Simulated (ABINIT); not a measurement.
# A GW run on Ga2O3 (C2/m) in ABINIT, with inputs changed

Aim: change inputs of a GW run on Ga2O3 (C2/m) and see what moves.

Method: LDA and many-body steps on it, plane waves, in ABINIT 10.8.3.

### Step 1. The starting structure

The structure is monoclinic, space group C2/m (No. 12). The conventional cell has a = 12.214 Å, b = 3.037 Å, c = 5.798 Å, α = 90.00°, β = 103.83°, γ = 90.00°. Ga has 4 O at 1.83 to 1.86 Å nearest. Ga has 6 O at 1.94 to 2.07 Å nearest. Nearest to O lie 3 Ga at 1.83 to 1.94 Å. Nearest to O lie 4 Ga at 1.86 to 2.07 Å. Nearest to O lie 3 Ga at 1.83 to 1.94 Å. Farther neighbours and most contacts between anions are not listed.

Coordinates:

```cif
data_structure
_symmetry_space_group_name_H-M 'P 1'
_symmetry_Int_Tables_number 1
_cell_length_a 6.2930
_cell_length_b 6.2930
_cell_length_c 5.7981
_cell_angle_alpha 103.414
_cell_angle_beta 103.414
_cell_angle_gamma 27.928
_cell_volume 104.42
loop_
_atom_site_label
_atom_site_type_symbol
_atom_site_fract_x
_atom_site_fract_y
_atom_site_fract_z
_atom_site_occupancy
Ga1 Ga 0.09050 0.09050 0.79460 1
Ga2 Ga 0.90950 0.90950 0.20540 1
Ga3 Ga 0.65866 0.65866 0.31402 1
Ga4 Ga 0.34134 0.34134 0.68598 1
O5 O 0.16450 0.16450 0.10980 1
O6 O 0.83550 0.83550 0.89020 1
O7 O 0.17330 0.17330 0.56320 1
O8 O 0.82670 0.82670 0.43680 1
O9 O 0.49590 0.49590 0.25660 1
O10 O 0.50410 0.50410 0.74340 1
```

The cell and positions come from the Crystallography Open Database and are kept as given unless a step says otherwise.

### Step 2. Screening, 4×4×2 mesh, 108 bands, screening to 108.8 eV

This step: ABINIT 10.8.3; RPA screening on LDA, plane waves, norm-conserving pseudopotentials.

The RPA dielectric matrix is built and inverted for each q.

run.abi

```
acell 3*1.0 Angstrom
rprim 
  6.107000000000 -1.518550000000 0.000000000000
  6.107000000000 1.518550000000 0.000000000000
  -1.385988895900 0.000000000000 5.630008738000
ntypat 2
znucl 31 8
natom 10
typat 1 1 1 1 2 2 2 2 2 2
xred 
  0.090500000000 0.090500000000 0.794600000000
  0.909500000000 0.909500000000 0.205400000000
  0.658660000000 0.658660000000 0.314020000000
  0.341340000000 0.341340000000 0.685980000000
  0.164500000000 0.164500000000 0.109800000000
  0.835500000000 0.835500000000 0.890200000000
  0.173300000000 0.173300000000 0.563200000000
  0.826700000000 0.826700000000 0.436800000000
  0.495900000000 0.495900000000 0.256600000000
  0.504100000000 0.504100000000 0.743400000000
pp_dirpath "pseudos"
pseudos "Ga.upf, O.upf"
ecut 36
ngkpt 4 4 2
nshiftk 1
shiftk 0 0 0
kptopt 1
chksymbreak 0
istwfk *1
occopt 1
irdwfk 1
optdriver 3
nband 108
ecuteps 4
inclvkb 2
awtr 1
symchi 1
indata_prefix "in"
outdata_prefix "out"
tmpdata_prefix "tmp"
```

Launch:

```
$ OMP_NUM_THREADS=1 mpirun -n 16 abinit run.abi > log
```

What it wrote:

```text
.Version 10.8.3 of ABINIT. v10.8.2 released Aug 2026.

 Symmetries : space group C2/m (# 12); Bravais mC (1-face-center monocl.)
[... echo of the input left out ...]
== DATASET  1 ==================================================================
-   mpi_nproc: 16, omp_nthreads: 1 (-1 if OMP is not activated)

--- !DatasetInfo
iteration_state: {dtset: 1, }
dimensions: {natom: 10, nkpt: 14, mband: 108, nsppol: 1, nspinor: 1, nspden: 1, mpw: 7290, }
cutoff_energies: {ecut:  36.0, pawecutdg:  -1.0, }
electrons: {nelect:   8.80000000E+01, charge:   0.00000000E+00, occopt:   1.00000000E+00, tsmear:   1.00000000E-02, }

 SCREENING: Calculation of the susceptibility and dielectric matrices

 Based on a program developped by R.W. Godby, V. Olevano, G. Onida, and L. Reining.
 Incorporated in ABINIT by V. Olevano, G.-M. Rignanese, and M. Torrent.
.Using double precision arithmetic ; gwpc =  8

[... cell and pseudopotentials left out ...]
--------------------------------------------------------------------------------

 ==== K-mesh for the wavefunctions ====
 Number of points in the irreducible wedge :    14
[... list of points left out ...]
 Together with  4 symmetry operations and time-reversal symmetry
 yields    32 points in the full Brillouin Zone.

 ==== Q-mesh for the screening function ====
 Number of points in the irreducible wedge :    14
[... list of points left out ...]
 Together with  4 symmetry operations and time-reversal symmetry
 yields    32 points in the full Brillouin Zone.

 setmesh: FFT mesh size selected  =    45x   45x   40
          total number of points  =        81000

 vcoul_init : cutoff-mode = AUXILIARY_FUNCTION
 q-points for optical limit:   1
     1)      0.000010    0.000020    0.000030

- screening: taking advantage of time-reversal symmetry
- Maximum band index for partially occupied states nbvw = 44
- Remaining bands to be divided among processors   nbcw = 64
- Number of bands treated by each node ~4

 Number of electrons calculated from density =   88.0000; Expected =   88.0000
 average of density, n =  0.124879
 r_s =    1.2411
 omega_plasma =   34.0879 [eV]

 calculating chi0 at frequencies [eV] :
  1    0.000000E+00    0.000000E+00
  2    0.000000E+00    3.408793E+01

--------------------------------------------------------------------------------
  q-point number  1        q = ( 0.000000, 0.000000, 0.000000) [r.l.u.]
--------------------------------------------------------------------------------
[... chi0 elements left out ...]
 For q-point:  0.000010 0.000020 0.000030
  dielectric constant =   4.2885
  dielectric constant without local fields =   4.4802

  Average fulfillment of the sum rule on Im[epsilon] for q-point    1 :     31.93  [%]
[... wings left out ...]
  q-point number  2        q = ( 0.250000, 0.000000, 0.000000) [r.l.u.]
--------------------------------------------------------------------------------
[... chi0 elements left out ...]
  Average fulfillment of the sum rule on Im[epsilon] for q-point    2 :     36.47  [%]

 [... 12 further q-points ...]
```

Elapsed: 2.4 min, on 16 MPI ranks of AMD EPYC 7R43, shared host; peak memory 16 GiB.

This step gave:

| Property | Result |
| --- | --- |
| ε∞ with local fields, on this mesh, along the program's q direction | 4.288 |
| the same without local fields | 4.480 |
| plasma frequency | 34.09 eV |
| plane waves in the screening matrix | 275 |

Local fields lower ε∞ by 4 %. On a Γ-centred mesh this coarse the value itself is usually too large, while a short band sum pulls it down.

### Step 3. Base

The self-energy is evaluated for the states that the input lists, and the levels follow from it, in one-shot runs by the linearised quasiparticle equation.

This step: G0W0 on LDA, plane waves, norm-conserving pseudopotentials.

Edit run.abi of step 2 so:

```diff
@@ -31,8 +31,17 @@
 irdwfk 1
-optdriver 3
+optdriver 4
 nband 108
+gwcalctyp 0
+ecutsigx 36
+symsigma 1
+nkptgw 2
+kptgw 
+  0.5000000000 0.5000000000 0.5000000000
+  0.0000000000 0.0000000000 0.0000000000
+bdgw 
+  43 46
+  43 46
 ecuteps 4
-inclvkb 2
-awtr 1
-symchi 1
+irdscr 1
+ppmodel 1
 indata_prefix "in"
```

What it wrote:

```text
.Version 10.8.3 of ABINIT. v10.8.2 released Aug 2026.

 Symmetries : space group C2/m (# 12); Bravais mC (1-face-center monocl.)
[... echo of the input left out ...]
== DATASET  1 ==================================================================
-   mpi_nproc: 16, omp_nthreads: 1 (-1 if OMP is not activated)

--- !DatasetInfo
iteration_state: {dtset: 1, }
dimensions: {natom: 10, nkpt: 14, mband: 108, nsppol: 1, nspinor: 1, nspden: 1, mpw: 7290, }
cutoff_energies: {ecut:  36.0, pawecutdg:  -1.0, }
electrons: {nelect:   8.80000000E+01, charge:   0.00000000E+00, occopt:   1.00000000E+00, tsmear:   1.00000000E-02, }

 SIGMA: Calculation of the GW corrections

 Based on a program developped by R.W. Godby, V. Olevano, G. Onida, and L. Reining.
 Incorporated in ABINIT by V. Olevano, G.-M. Rignanese, and M. Torrent.
.Using double precision arithmetic ; gwpc =  8

[... cell and pseudopotentials left out ...]
--------------------------------------------------------------------------------

 ==== K-mesh for the wavefunctions ====
 Number of points in the irreducible wedge :    14
[... list of points left out ...]
 Together with  4 symmetry operations and time-reversal symmetry
 yields    32 points in the full Brillouin Zone.

 ==== Q-mesh for screening function ====
 Number of points in the irreducible wedge :    14
[... list of points left out ...]
 Together with  4 symmetry operations and time-reversal symmetry
 yields    32 points in the full Brillouin Zone.

 vcoul_init : cutoff-mode = AUXILIARY_FUNCTION
 q-points for optical limit:   1
     1)      0.000010    0.000020    0.000030
 setmesh: FFT mesh size selected  =    64x   64x   60
          total number of points  =       245760

 Number of electrons calculated from density =   88.0000; Expected =   88.0000
 average of density, n =  0.124879
 r_s =    1.2411
 omega_plasma =   34.0879 [eV]

 === KS Band Gaps ===
  >>>> For spin  1
   Minimum direct gap =   2.3821 [eV], located at k-point      :   0.0000  0.0000  0.0000
   Fundamental gap    =   2.3625 [eV], Top of valence bands at :   0.5000  0.5000  0.5000
                                       Bottom of conduction at :   0.0000  0.0000  0.0000
 SIGMA fundamental parameters:
 PLASMON POLE MODEL  1
 number of plane-waves for SigmaX                 7257
 number of plane-waves for SigmaC and W            275
 number of plane-waves for wavefunctions          7257
 number of bands                                   108
 number of independent spin polarizations            1
 number of spinorial components                      1
 number of k-points in IBZ                          14
 number of q-points in IBZ                          14
 number of symmetry operations                       4
 number of k-points in BZ                           32
 number of q-points in BZ                           32
 number of frequencies for dSigma/dE                 9
 frequency step for dSigma/dE [eV]                0.25
 number of omega for Sigma on real axis              0
 max omega for Sigma on real axis  [eV]           0.00
 zcut for avoiding poles [eV]                     0.10

 EPSILON^-1 parameters (SCR file):
 dimension of the eps^-1 matrix on file            275
 dimension of the eps^-1 matrix used               275
 number of plane-waves for wavefunctions          7257
 number of bands                                   108
 number of q-points in IBZ                          14
 number of frequencies                               2
 number of real frequencies                          1
 number of imag frequencies                          1

 matrix elements of self-energy operator (all in [eV])

 Perturbative Calculation

--- !SelfEnergy_ee
iteration_state: {dtset: 1, }
kpoint     : [   0.500,    0.500,    0.500, ]
spin       : 1
KS_gap     :    5.101
QP_gap     :    7.257
Delta_QP_KS:    2.156
data: !SigmaeeData |
     Band     E0 <VxcDFT>   SigX SigC(E0)      Z dSigC/dE  Sig(E)    E-E0       E
       43   2.808 -20.039 -25.885   5.269   0.790  -0.265 -20.495  -0.456   2.352
       44   3.412 -20.003 -26.094   5.438   0.788  -0.269 -20.517  -0.514   2.898
       45   8.512 -16.762 -11.733  -3.044   0.828  -0.208 -15.119   1.642  10.155
       46   8.635 -16.240 -11.187  -3.121   0.827  -0.210 -14.643   1.597  10.231

--- !SelfEnergy_ee
iteration_state: {dtset: 1, }
kpoint     : [   0.000,    0.000,    0.000, ]
spin       : 1
KS_gap     :    2.382
QP_gap     :    4.014
Delta_QP_KS:    1.632
data: !SigmaeeData |
     Band     E0 <VxcDFT>   SigX SigC(E0)      Z dSigC/dE  Sig(E)    E-E0       E
       43   3.121 -20.066 -25.723   5.143   0.790  -0.266 -20.472  -0.406   2.715
       44   3.392 -20.408 -26.374   5.411   0.790  -0.267 -20.846  -0.438   2.954
       45   5.774 -15.240 -10.894  -2.922   0.838  -0.193 -14.046   1.194   6.968
       46   8.977 -15.765 -10.266  -3.411   0.831  -0.204 -14.031   1.734  10.710

== END DATASET(S) ==============================================================
================================================================================

 -outvars: echo values of variables after computation  --------
           etotal      0.0000000000E+00
            nband         108
             nkpt          14
          spgroup          12
 [... the other variables as echoed above ...]

 Calculation completed.
```

Run time: 15 s. Hardware: 16 MPI ranks; peak memory 6.4 GiB; 3.8 min of CPU time.

Numbers from this step:

* G0W0 gap on the points computed: 4.014 eV
* starting gap on the mesh: 2.362 eV
* k of the valence top: 0, 0, 0
* k of the conduction bottom: 0, 0, 0
* Z at the valence top: 0.79
* Z at the conduction bottom: 0.838
* least direct G0W0 gap on the computed points: 4.014 eV

The gap on the mesh goes from 2.36 eV to 4.01 eV, a correction of +1.65 eV.

### Step 4. No symmetry in the self-energy

Edit run.abi of step 3 so:

```diff
@@ -35,3 +35,3 @@
 ecutsigx 36
-symsigma 1
+symsigma 0
 nkptgw 2
```

What it wrote:

```text
.Version 10.8.3 of ABINIT. v10.8.2 released Aug 2026.

 Symmetries : space group C2/m (# 12); Bravais mC (1-face-center monocl.)
[... echo of the input left out ...]
== DATASET  1 ==================================================================
-   mpi_nproc: 16, omp_nthreads: 1 (-1 if OMP is not activated)

--- !DatasetInfo
iteration_state: {dtset: 1, }
dimensions: {natom: 10, nkpt: 14, mband: 108, nsppol: 1, nspinor: 1, nspden: 1, mpw: 7290, }
cutoff_energies: {ecut:  36.0, pawecutdg:  -1.0, }
electrons: {nelect:   8.80000000E+01, charge:   0.00000000E+00, occopt:   1.00000000E+00, tsmear:   1.00000000E-02, }

 SIGMA: Calculation of the GW corrections

 Based on a program developped by R.W. Godby, V. Olevano, G. Onida, and L. Reining.
 Incorporated in ABINIT by V. Olevano, G.-M. Rignanese, and M. Torrent.
.Using double precision arithmetic ; gwpc =  8

[... cell and pseudopotentials left out ...]
--------------------------------------------------------------------------------

 ==== K-mesh for the wavefunctions ====
 Number of points in the irreducible wedge :    14
[... list of points left out ...]
 Together with  4 symmetry operations and time-reversal symmetry
 yields    32 points in the full Brillouin Zone.

 ==== Q-mesh for screening function ====
 Number of points in the irreducible wedge :    14
[... list of points left out ...]
 Together with  4 symmetry operations and time-reversal symmetry
 yields    32 points in the full Brillouin Zone.

 vcoul_init : cutoff-mode = AUXILIARY_FUNCTION
 q-points for optical limit:   1
     1)      0.000010    0.000020    0.000030
 setmesh: FFT mesh size selected  =    64x   64x   60
          total number of points  =       245760

 Number of electrons calculated from density =   88.0000; Expected =   88.0000
[...]
number of omega for Sigma on real axis              0
 max omega for Sigma on real axis  [eV]           0.00
 zcut for avoiding poles [eV]                     0.10

 EPSILON^-1 parameters (SCR file):
 dimension of the eps^-1 matrix on file            275
 dimension of the eps^-1 matrix used               275
 number of plane-waves for wavefunctions          7257
 number of bands                                   108
 number of q-points in IBZ                          14
 number of frequencies                               2
 number of real frequencies                          1
 number of imag frequencies                          1

 matrix elements of self-energy operator (all in [eV])

 Perturbative Calculation

--- !SelfEnergy_ee
iteration_state: {dtset: 1, }
kpoint     : [   0.500,    0.500,    0.500, ]
spin       : 1
KS_gap     :    5.101
QP_gap     :    7.257
Delta_QP_KS:    2.156
data: !SigmaeeData |
     Band     E0 <VxcDFT>   SigX SigC(E0)      Z dSigC/dE  Sig(E)    E-E0       E
       43   2.808 -20.039 -25.885   5.269   0.790  -0.265 -20.495  -0.456   2.352
       44   3.412 -20.003 -26.094   5.438   0.788  -0.269 -20.517  -0.514   2.898
       45   8.512 -16.762 -11.733  -3.044   0.828  -0.208 -15.119   1.642  10.155
[...]
--- !SelfEnergy_ee
iteration_state: {dtset: 1, }
kpoint     : [   0.000,    0.000,    0.000, ]
spin       : 1
KS_gap     :    2.382
QP_gap     :    4.014
Delta_QP_KS:    1.632
data: !SigmaeeData |
     Band     E0 <VxcDFT>   SigX SigC(E0)      Z dSigC/dE  Sig(E)    E-E0       E
[...]
45   5.774 -15.240 -10.894  -2.922   0.838  -0.193 -14.046   1.194   6.968
       46   8.977 -15.765 -10.266  -3.411   0.831  -0.204 -14.031   1.734  10.710

== END DATASET(S) ==============================================================
================================================================================

 -outvars: echo values of variables after computation  --------
           etotal      0.0000000000E+00
            nband         108
             nkpt          14
          spgroup          12
 [... the other variables as echoed above ...]

 Calculation completed.
```

Wall time 28 s (16 MPI ranks); peak memory 6.4 GiB.

This step gave:

| Item | Value |
| --- | --- |
| G0W0 gap on the points computed | 4.014 eV |
| starting gap on the mesh | 2.362 eV |
| k of the valence top | 0, 0, 0 |
| k of the conduction bottom | 0, 0, 0 |
| Z at the valence top | 0.79 |
| Z at the conduction bottom | 0.838 |
| least direct G0W0 gap on the computed points | 4.014 eV |

Against G0W0 in ABINIT (4×4×2 mesh, 108 bands, screening to 108.8 eV, Godby-Needs plasmon pole), the gap moves by +0.000 eV.

### Step 5. Fewer bands in the self-energy

Edit run.abi of step 4 so:

```diff
@@ -32,6 +32,6 @@
 optdriver 4
-nband 108
+nband 54
 gwcalctyp 0
 ecutsigx 36
-symsigma 0
+symsigma 1
 nkptgw 2
```

What it wrote:

```text
.Version 10.8.3 of ABINIT. v10.8.2 released Aug 2026.

 Symmetries : space group C2/m (# 12); Bravais mC (1-face-center monocl.)
[... echo of the input left out ...]
== DATASET  1 ==================================================================
-   mpi_nproc: 16, omp_nthreads: 1 (-1 if OMP is not activated)

--- !DatasetInfo
iteration_state: {dtset: 1, }
dimensions: {natom: 10, nkpt: 14, mband: 54, nsppol: 1, nspinor: 1, nspden: 1, mpw: 7290, }
cutoff_energies: {ecut:  36.0, pawecutdg:  -1.0, }
electrons: {nelect:   8.80000000E+01, charge:   0.00000000E+00, occopt:   1.00000000E+00, tsmear:   1.00000000E-02, }

 SIGMA: Calculation of the GW corrections

 Based on a program developped by R.W. Godby, V. Olevano, G. Onida, and L. Reining.
 Incorporated in ABINIT by V. Olevano, G.-M. Rignanese, and M. Torrent.
.Using double precision arithmetic ; gwpc =  8

[... cell and pseudopotentials left out ...]
--------------------------------------------------------------------------------

 ==== K-mesh for the wavefunctions ====
 Number of points in the irreducible wedge :    14
[... list of points left out ...]
 Together with  4 symmetry operations and time-reversal symmetry
 yields    32 points in the full Brillouin Zone.

 ==== Q-mesh for screening function ====
 Number of points in the irreducible wedge :    14
[... list of points left out ...]
 Together with  4 symmetry operations and time-reversal symmetry
 yields    32 points in the full Brillouin Zone.

 vcoul_init : cutoff-mode = AUXILIARY_FUNCTION
 q-points for optical limit:   1
     1)      0.000010    0.000020    0.000030
 setmesh: FFT mesh size selected  =    64x   64x   60
          total number of points  =       245760

 Number of electrons calculated from density =   88.0000; Expected =   88.0000
[...]
number of omega for Sigma on real axis              0
 max omega for Sigma on real axis  [eV]           0.00
 zcut for avoiding poles [eV]                     0.10

 EPSILON^-1 parameters (SCR file):
 dimension of the eps^-1 matrix on file            275
 dimension of the eps^-1 matrix used               275
 number of plane-waves for wavefunctions          7257
 number of bands                                   108
 number of q-points in IBZ                          14
 number of frequencies                               2
 number of real frequencies                          1
 number of imag frequencies                          1

 matrix elements of self-energy operator (all in [eV])

 Perturbative Calculation

--- !SelfEnergy_ee
iteration_state: {dtset: 1, }
kpoint     : [   0.500,    0.500,    0.500, ]
spin       : 1
KS_gap     :    5.101
QP_gap     :    7.677
Delta_QP_KS:    2.576
data: !SigmaeeData |
     Band     E0 <VxcDFT>   SigX SigC(E0)      Z dSigC/dE  Sig(E)    E-E0       E
       43   2.808 -20.039 -25.885   6.100   0.801  -0.249 -19.835   0.204   3.011
       44   3.412 -20.003 -26.094   6.261   0.798  -0.253 -19.867   0.136   3.548
       45   8.512 -16.762 -11.733  -1.829   0.848  -0.180 -14.049   2.713  11.225
[...]
--- !SelfEnergy_ee
iteration_state: {dtset: 1, }
kpoint     : [   0.000,    0.000,    0.000, ]
spin       : 1
KS_gap     :    2.382
QP_gap     :    4.185
Delta_QP_KS:    1.803
data: !SigmaeeData |
     Band     E0 <VxcDFT>   SigX SigC(E0)      Z dSigC/dE  Sig(E)    E-E0       E
[...]
45   5.774 -15.240 -10.894  -1.972   0.853  -0.172 -13.214   2.025   7.800
       46   8.977 -15.765 -10.266  -2.170   0.852  -0.174 -12.930   2.835  11.812

== END DATASET(S) ==============================================================
================================================================================

 -outvars: echo values of variables after computation  --------
           etotal      0.0000000000E+00
            nband          54
             nkpt          14
          spgroup          12
 [... the other variables as echoed above ...]

 Calculation completed.
```

Wall time 15 s (16 MPI ranks); peak memory 6.3 GiB.

This step gave:

* G0W0 gap on the points computed: 4.186 eV
* starting gap on the mesh: 2.362 eV
* k of the valence top: 0, 0, 0
* k of the conduction bottom: 0, 0, 0
* Z at the valence top: 0.8
* Z at the conduction bottom: 0.853
* least direct G0W0 gap on the computed points: 4.186 eV

(Part 1 of 2 ends here.)

[Paths, hosts, dates, memory and timing lines, banners, echoed tables and standing remarks are left out of the program output.]

[Logs are printed without paths, hosts, clocks, repeated set-up lines and the standing remarks that a program may print on its own settings, such as how far it seeks lower states.]

[Runs of the session that timed out or met a known fault of the program may be left out.]

[Hosts, paths, dates, database ids (printed as entryN), source tags and the programs' standing remarks are cut or masked in the printed files.]

[G0W0 gaps are taken among the corrected bands and points alone; a level outside them can change the order at an edge.]

[Where the unnamed code stands beside ABINIT at settings called matched, ABINIT's density can come from a denser mesh and the files from another edition; pairs whose starting gaps differed by over 0.03 eV were left out, so agreement reads better than it is.]
